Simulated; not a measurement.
# Collinear magnetic orders of Mn3SnN

Does Mn3SnN prefer parallel or opposed moments?

Calculated with an electronic-structure code; PBEsol; plane-wave spin-polarised DFT, collinear, PAW, self-consistent single point; PAW set soft_1.

Most raw output is cut from this account.

## 1. Starting point

The structure is cubic, space group Pm-3m (No. 221). Conventional cell: a = 4.060 Å, b = 4.060 Å, c = 4.060 Å, α = 90.00°, β = 90.00°, γ = 90.00°. Mn has 2 N at 2.03 Å nearest. Nearest to Sn lie 12 Mn at 2.87 Å. Nearest to N lie 6 Mn at 2.03 Å. Farther neighbours and most contacts between anions are not listed.

As a file:

```cif
data_structure
_symmetry_space_group_name_H-M 'Pm-3m'
_symmetry_Int_Tables_number 221
_cell_length_a 4.0600
_cell_length_b 4.0600
_cell_length_c 4.0600
_cell_angle_alpha 90.000
_cell_angle_beta 90.000
_cell_angle_gamma 90.000
_cell_volume 66.92
loop_
_atom_site_label
_atom_site_type_symbol
_atom_site_symmetry_multiplicity
_atom_site_Wyckoff_symbol
_atom_site_fract_x
_atom_site_fract_y
_atom_site_fract_z
_atom_site_occupancy
Mn1 Mn 3 c 0.00000 0.50000 0.50000 1
Sn1 Sn 1 a 0.00000 0.00000 0.00000 1
N1 N 1 b 0.50000 0.50000 0.50000 1
```

## 2. Start 1: ferro +++

The first start has every moment pointing the same way.

input.yaml reads:

```yaml
crystal:
  lattice:
    - [4.06, 0.0, 0.0]
    - [0.0, 4.06, 0.0]
    - [0.0, 0.0, 4.06]
  atoms:
    - { symbol: Mn, position: [0.0, 0.5, 0.5], spin: 3.5 }
    - { symbol: Mn, position: [0.5, 0.0, 0.5], spin: 3.5 }
    - { symbol: Mn, position: [0.5, 0.5, 0.0], spin: 3.5 }
    - { symbol: Sn, position: [0.0, 0.0, 0.0] }
    - { symbol: "N", position: [0.5, 0.5, 0.5] }
magnetization:
  spin_polarized: true
kpoints:
  mp_grid: { grid: [10, 10, 10] }
hamiltonian:
  xc: pbesol
  pseudopotentials: { kind: paw, paw: { folder: soft_1 }, xc_functional: pbe }
scf:
  occupations: { method: fermi_dirac, width: 0.1 }
  lower_state_search: "off"
checkpoint:
  write: ground.run
  compress: false
  write_wavefunctions: false
  write_every: 100000
output:
  write_density: true
  write_potential: true
  elf: true
  volumetric_format: npy
```

Launch:

```bash
> dft run input.yaml --threads 4 --pin off --max-ram 8192MiB --backend cpu --events-out ev --progress --plain --runs-dir out
```

The job ended after 7.7 s (4 threads of Arm Neoverse V1, shared host; peak memory 0.52 GiB).

Site moment by atom:

```
atom  site moment (μB)
 Mn1              2.40
 Mn2              2.40
 Mn3              2.40
 Sn4             -0.11
  N5             -0.07
```

The run ends ferromagnetic, with moments up to 2.40 μB.

Spin density in the ac plane at fractional y = 0.500, with atoms of Mn and N within 0.2 Å of it.

Ten even steps from '0' (-0.1 e/Å³) to '9' (4.9 e/Å³), each cell a mean:
```
00000156310000
00000011100000
00000000000000
00000000000000
11000000000001
52000000000013
95000000000016
74000000000015
21000000000001
00000000000000
00000000000000
00000000000000
00000145210000
00000279510000
```
Columns run along a (4.1 Å), rows up along c (4.1 Å). Atoms in or near the plane, at fractional coordinates: Mn at (0.00, 0.50), Mn at (0.50, 0.00), N at (0.50, 0.50).

Valence density in the ac plane at fractional y = 0.500, with atoms of Mn and N within 0.2 Å of it. It is the smooth field of the valence electrons, not physical close to the nuclei.

Ten steps, logarithmic in the rise over the least value, from '0' (0 e/Å³) to '9' (25 e/Å³), each cell a mean:
```
00003589751000
00001466531000
00001123210000
21001122210011
54211234321135
87422355432257
98522455542369
98422455532268
65311244321145
32101122211113
00000122210000
00001345420000
00002588741000
00003699852000
```
Columns run along a (4.1 Å), rows up along c (4.1 Å). Atoms in or near the plane, at fractional coordinates: Mn at (0.00, 0.50), Mn at (0.50, 0.00), N at (0.50, 0.50).

ELF in the ac plane at fractional y = 0.500, with atoms of Mn and N within 0.2 Å of it. It is the smooth field of the valence electrons, not physical close to the nuclei.

Values, 14 rows by 14 columns, each cell a mean:
```
0.27 0.27 0.24 0.17 0.25 0.45 0.66 0.71 0.59 0.40 0.19 0.19 0.26 0.27
0.25 0.26 0.25 0.19 0.19 0.31 0.44 0.47 0.40 0.28 0.17 0.21 0.27 0.26
0.18 0.20 0.22 0.21 0.16 0.15 0.18 0.18 0.17 0.15 0.18 0.22 0.21 0.19
0.20 0.18 0.17 0.19 0.26 0.32 0.40 0.42 0.37 0.31 0.23 0.18 0.17 0.19
0.43 0.38 0.20 0.16 0.45 0.69 0.78 0.78 0.76 0.64 0.31 0.15 0.28 0.40
0.64 0.56 0.28 0.17 0.57 0.77 0.64 0.55 0.72 0.76 0.37 0.17 0.40 0.59
0.78 0.67 0.32 0.18 0.63 0.77 0.34 0.12 0.55 0.78 0.42 0.18 0.47 0.71
0.72 0.63 0.31 0.17 0.61 0.78 0.50 0.34 0.64 0.78 0.40 0.18 0.44 0.66
0.49 0.43 0.23 0.16 0.48 0.72 0.78 0.77 0.77 0.69 0.32 0.15 0.31 0.45
0.27 0.24 0.17 0.17 0.33 0.48 0.61 0.63 0.57 0.45 0.26 0.16 0.19 0.25
0.17 0.18 0.21 0.21 0.17 0.16 0.17 0.18 0.17 0.16 0.19 0.21 0.19 0.17
0.23 0.24 0.25 0.21 0.17 0.23 0.31 0.32 0.28 0.20 0.17 0.22 0.25 0.24
0.27 0.27 0.24 0.18 0.24 0.43 0.63 0.67 0.56 0.38 0.18 0.20 0.26 0.27
0.27 0.27 0.23 0.17 0.27 0.49 0.72 0.78 0.64 0.43 0.20 0.18 0.25 0.27
```
Columns run along a (4.1 Å), rows up along c (4.1 Å). Atoms in or near the plane, at fractional coordinates: Mn at (0.00, 0.50), Mn at (0.50, 0.00), N at (0.50, 0.50).

## 3. Order 2, typed as ferri ++−

Opposed moments come next; the k mesh has the same density, so that energies compare.

input.yaml, the sections that differ from step 2:

```yaml
crystal:
  lattice:
    - [4.06, 0.0, 0.0]
    - [0.0, 4.06, 0.0]
    - [0.0, 0.0, 4.06]
  atoms:
    - { symbol: Mn, position: [0.0, 0.5, 0.5], spin: 3.5 }
    - { symbol: Mn, position: [0.5, 0.0, 0.5], spin: 3.5 }
    - { symbol: Mn, position: [0.5, 0.5, 0.0], spin: -3.5 }
    - { symbol: Sn, position: [0.0, 0.0, 0.0] }
    - { symbol: "N", position: [0.5, 0.5, 0.5] }
# magnetization, kpoints, hamiltonian, scf, checkpoint: as in step 2
# output: removed
```

Run time: 21 s. Hardware: 4 threads; peak memory 0.75 GiB; 81 s of CPU time.

Site moment by atom:

```
atom  site moment (μB)
 Mn1              2.58
 Mn2              2.58
 Mn3             -2.55
 Sn4             -0.04
  N5             -0.03
```

The run ends ferrimagnetic, with moments up to 2.58 μB, 91.8 meV an atom below the first run in free energy.

## 4. Order 3, typed as antiferro q=(0,0,1/2) +−+−+−

Wavevectors q are in fractions of the reciprocal vectors of the first cell as typed.

This order needs a doubled cell of 10 atoms.

input.yaml, the sections that differ from step 3:

```yaml
crystal:
  lattice:
    - [4.06, 0.0, 0.0]
    - [0.0, 4.06, 0.0]
    - [0.0, 0.0, 8.12]
  atoms:
    - { symbol: Mn, position: [0.0, 0.5, 0.25], spin: 3.5 }
    - { symbol: Mn, position: [0.0, 0.5, 0.75], spin: -3.5 }
    - { symbol: Mn, position: [0.5, 0.0, 0.25], spin: 3.5 }
    - { symbol: Mn, position: [0.5, 0.0, 0.75], spin: -3.5 }
    - { symbol: Mn, position: [0.5, 0.5, 0.0], spin: 3.5 }
    - { symbol: Mn, position: [0.5, 0.5, 0.5], spin: -3.5 }
    - { symbol: Sn, position: [0.0, 0.0, 0.0] }
    - { symbol: Sn, position: [0.0, 0.0, 0.5] }
    - { symbol: "N", position: [0.5, 0.5, 0.25] }
    - { symbol: "N", position: [0.5, 0.5, 0.75] }
kpoints:
  mp_grid: { grid: [10, 10, 5] }
# magnetization, hamiltonian, scf, checkpoint: as in step 3
```

The job ended after 30 s (4 threads; peak memory 1.1 GiB; 2 min of CPU time).

Site moment by atom:

```
atom  site moment (μB)
 Mn1              2.40
 Mn2             -2.40
 Mn3              2.40
 Mn4             -2.40
 Mn5              2.38
 Mn6             -2.38
 Sn7             -0.03
 Sn8              0.03
  N9             -0.04
 N10              0.04
```

The run ends antiferromagnetic, with moments up to 2.40 μB, 45.9 meV an atom below the first run in free energy.

## 5. Order 4, typed as antiferro q=(0,0,1/2) +−−++−

A self-consistent run from these starting moments shows which magnetic state they lead to.

The cell is doubled to 10 atoms to hold this order.

Changes to input.yaml since step 4:

```diff
@@ -8,4 +8,4 @@
     - { symbol: Mn, position: [0.0, 0.5, 0.75], spin: -3.5 }
-    - { symbol: Mn, position: [0.5, 0.0, 0.25], spin: 3.5 }
-    - { symbol: Mn, position: [0.5, 0.0, 0.75], spin: -3.5 }
+    - { symbol: Mn, position: [0.5, 0.0, 0.25], spin: -3.5 }
+    - { symbol: Mn, position: [0.5, 0.0, 0.75], spin: 3.5 }
     - { symbol: Mn, position: [0.5, 0.5, 0.0], spin: 3.5 }
```

It took 32 s on 4 threads; peak memory 1.1 GiB.

The run ends antiferromagnetic, with moments up to 2.49 μB, 70.8 meV an atom below the first run in free energy.

## 6. Order 5, typed as antiferro q=(1/2,1/2,1/2) +−+−+−

The density is converged from the given moments; the state reached depends on that start.

This order needs a doubled cell of 10 atoms.

This run holds the same structure in another cell (a 4.060 → 8.120 Å, b 4.060 → 5.742 Å, c 8.120 → 5.742 Å, α 90.0 → 60.0°, β 90.0 → 45.0°, γ 90.0 → 45.0°).

input.yaml, the sections that differ from step 5:

```yaml
crystal:
  lattice:
    - [8.12, 0.0, 0.0]
    - [4.06, 4.06, 0.0]
    - [4.06, 0.0, 4.06]
  atoms:
    - { symbol: Mn, position: [0.5, 0.5, 0.5], spin: 3.5 }
    - { symbol: Mn, position: [0.0, 0.5, 0.5], spin: -3.5 }
    - { symbol: Mn, position: [0.0, 0.0, 0.5], spin: 3.5 }
    - { symbol: Mn, position: [0.5, 0.0, 0.5], spin: -3.5 }
    - { symbol: Mn, position: [0.0, 0.5, 0.0], spin: 3.5 }
    - { symbol: Mn, position: [0.5, 0.5, 0.0], spin: -3.5 }
    - { symbol: Sn, position: [0.0, 0.0, 0.0] }
    - { symbol: Sn, position: [0.5, 0.0, 0.0] }
    - { symbol: "N", position: [0.75, 0.5, 0.5] }
    - { symbol: "N", position: [0.25, 0.5, 0.5] }
kpoints:
  mp_grid: { grid: [5, 10, 10] }
# magnetization, hamiltonian, scf, checkpoint: as in step 5
```

Elapsed: 13 s, on 4 threads; peak memory 1.2 GiB; 50 s of CPU time.

The run ends antiferromagnetic, with moments up to 2.51 μB, 94.4 meV an atom below the first run in free energy.

## 7. Ranking

Lowest of the starts tried; no proof of the ground state. Ranking, by row:

```
                     typed order        final state  order kept  energy over the lowest (meV an atom)  energy (meV a magnetic atom)  largest moment (μB)  net moment (μB a cell)  atoms
antiferro q=(1/2,1/2,1/2) +-+-+-  antiferromagnetic         yes                                     0                             0                2.515                       0     10
                       ferri ++-      ferrimagnetic         yes                                 2.568                          4.28                2.577                   2.903      5
    antiferro q=(0,0,1/2) +--++-  antiferromagnetic         yes                                 23.53                         39.22                2.486                       0     10
    antiferro q=(0,0,1/2) +-+-+-  antiferromagnetic         yes                                 48.44                         80.74                2.397                       0     10
                       ferro +++      ferromagnetic         yes                                 94.38                         157.3                2.402                   7.965      5
```

## 8. Outcome

| Property | Result |
| --- | --- |
| lowest state found | antiferromagnetic (typed antiferro q=(1/2,1/2,1/2) +−+−+−) |
| largest site moment in that state | 2.51 μB |
| net moment a cell in that state | 0 μB |
| next state | ferrimagnetic, 4.28 meV a magnetic atom higher |

Of the runs that finished, the antiferromagnetic state from the start «antiferro q=(1/2,1/2,1/2) +−+−+−» lies lowest, with moments up to 2.51 μB, 4.3 meV a magnetic atom below the next, a ferrimagnetic state. These are free energies at a smearing of 0.1 eV; extrapolated to zero width the step to the next state is 11.4 meV a magnetic atom.

**Limits.** Only free energies at a smearing of 0.1 eV are compared; with states at the Fermi level the differences shift at zero width. Only 5 distinct collinear end states were compared; further patterns, canted and longer-period orders are not in the ranking. The cell is a database entry; whether it is the phase that this substance takes at low temperature was not checked, so the results belong to this structure alone. The program's own search for lower states was off in the run that this rests on.

[Logs and program files are shortened in this print: banners, set-up blocks, solver, clock and traceback lines can be left out without a mark of their own.]

[Logs are printed without paths, hosts, clocks, repeated set-up lines and the standing remarks that a program may print on its own settings, such as how far it seeks lower states.]

[Hosts, paths, dates, database ids (printed as entryN), source tags and the programs' standing remarks are cut or masked in the printed files.]

[Where a cell is said to come from a database of computed structures, the database is the Materials Project.]
